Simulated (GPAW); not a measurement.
# CaF2 (Fm-3m): ε∞ against the local-field cutoff

The size of the dielectric matrix of CaF2 (Fm-3m) is raised step by step, on the same bands.

Cell: a, b, c = 3.862, 3.862, 3.862 Å (primitive vectors), 3 atoms.

Method: GPAW 26.7.0, PBE, RPA, k-mesh 10×10×10, Lorentzian half width 0.12 eV.

Launch of the response step: `OMP_NUM_THREADS=1 python df.py`. The series took 4.7 min in all, its band step included, on 1 thread of Arm Neoverse V1 (shared host).

| cutoff (eV) | time of the step (s) | ε∞ |
| --- | --- | --- |
| 35 | 13 | 2.2344 |
| 50 | 12 | 2.1852 |
| 70 | 12 | 2.1596 |
| 90 | 14 | 2.1596 |
| 110 | 19 | 2.1438 |
| 140 | 27 | 2.1415 |
| 180 | 42 | 2.1405 |
| 230 | 75 | ? |

The number of plane waves grows as cutoff^(3/2); a common extrapolation takes the result as linear in its inverse.

Working, on the rows shown:

| x = cutoff^(−3/2) (eV^−3/2) | y = ε∞ |
| --- | --- |
| 0.00482945 | 2.2344 |
| 0.00282843 | 2.1852 |
| 0.00170747 | 2.1596 |
| 0.00117121 | 2.1596 |
| 0.000866784 | 2.1438 |
| 0.000603682 | 2.1415 |
| 0.000414087 | 2.1405 |

Means: x̄ = 0.0017744, ȳ = 2.1664. Σ(x − x̄)(y − ȳ) = 0.000317, Σ(x − x̄)² = 1.486e-05. Slope = 0.000317 / 1.486e-05 = 21.34; intercept = ȳ − slope · x̄ = 2.1285. The line misses the rows shown by at most 0.0061.

**Question.** What does the fit predict for the withheld row, and how well does it do?

**Answer.** At x = 0.00028669 the line gives y = 2.1346. The run gave 2.1356, so the extrapolation is off by 0.00097, 1.0 % of the range in the table.

Refitted with all rows, the slope is 21.26 and the intercept 2.1288. The line reaches 2.129 at infinite cutoff, 0.3 % from the last run, while the last two runs differ by 0.23 %. ε∞ moves in steps as shells of reciprocal vectors enter, so the limit is good only to about the larger of these. Excitons are left out; PBE gaps are as a rule too small. The values come from a sum over the points of one k-mesh and carry its error, which grows as the direct gap shrinks. This version of GPAW has incomplete matrix elements in the optical limit, which can lower ε − 1 by up to a tenth where first-row anions or d states rule.
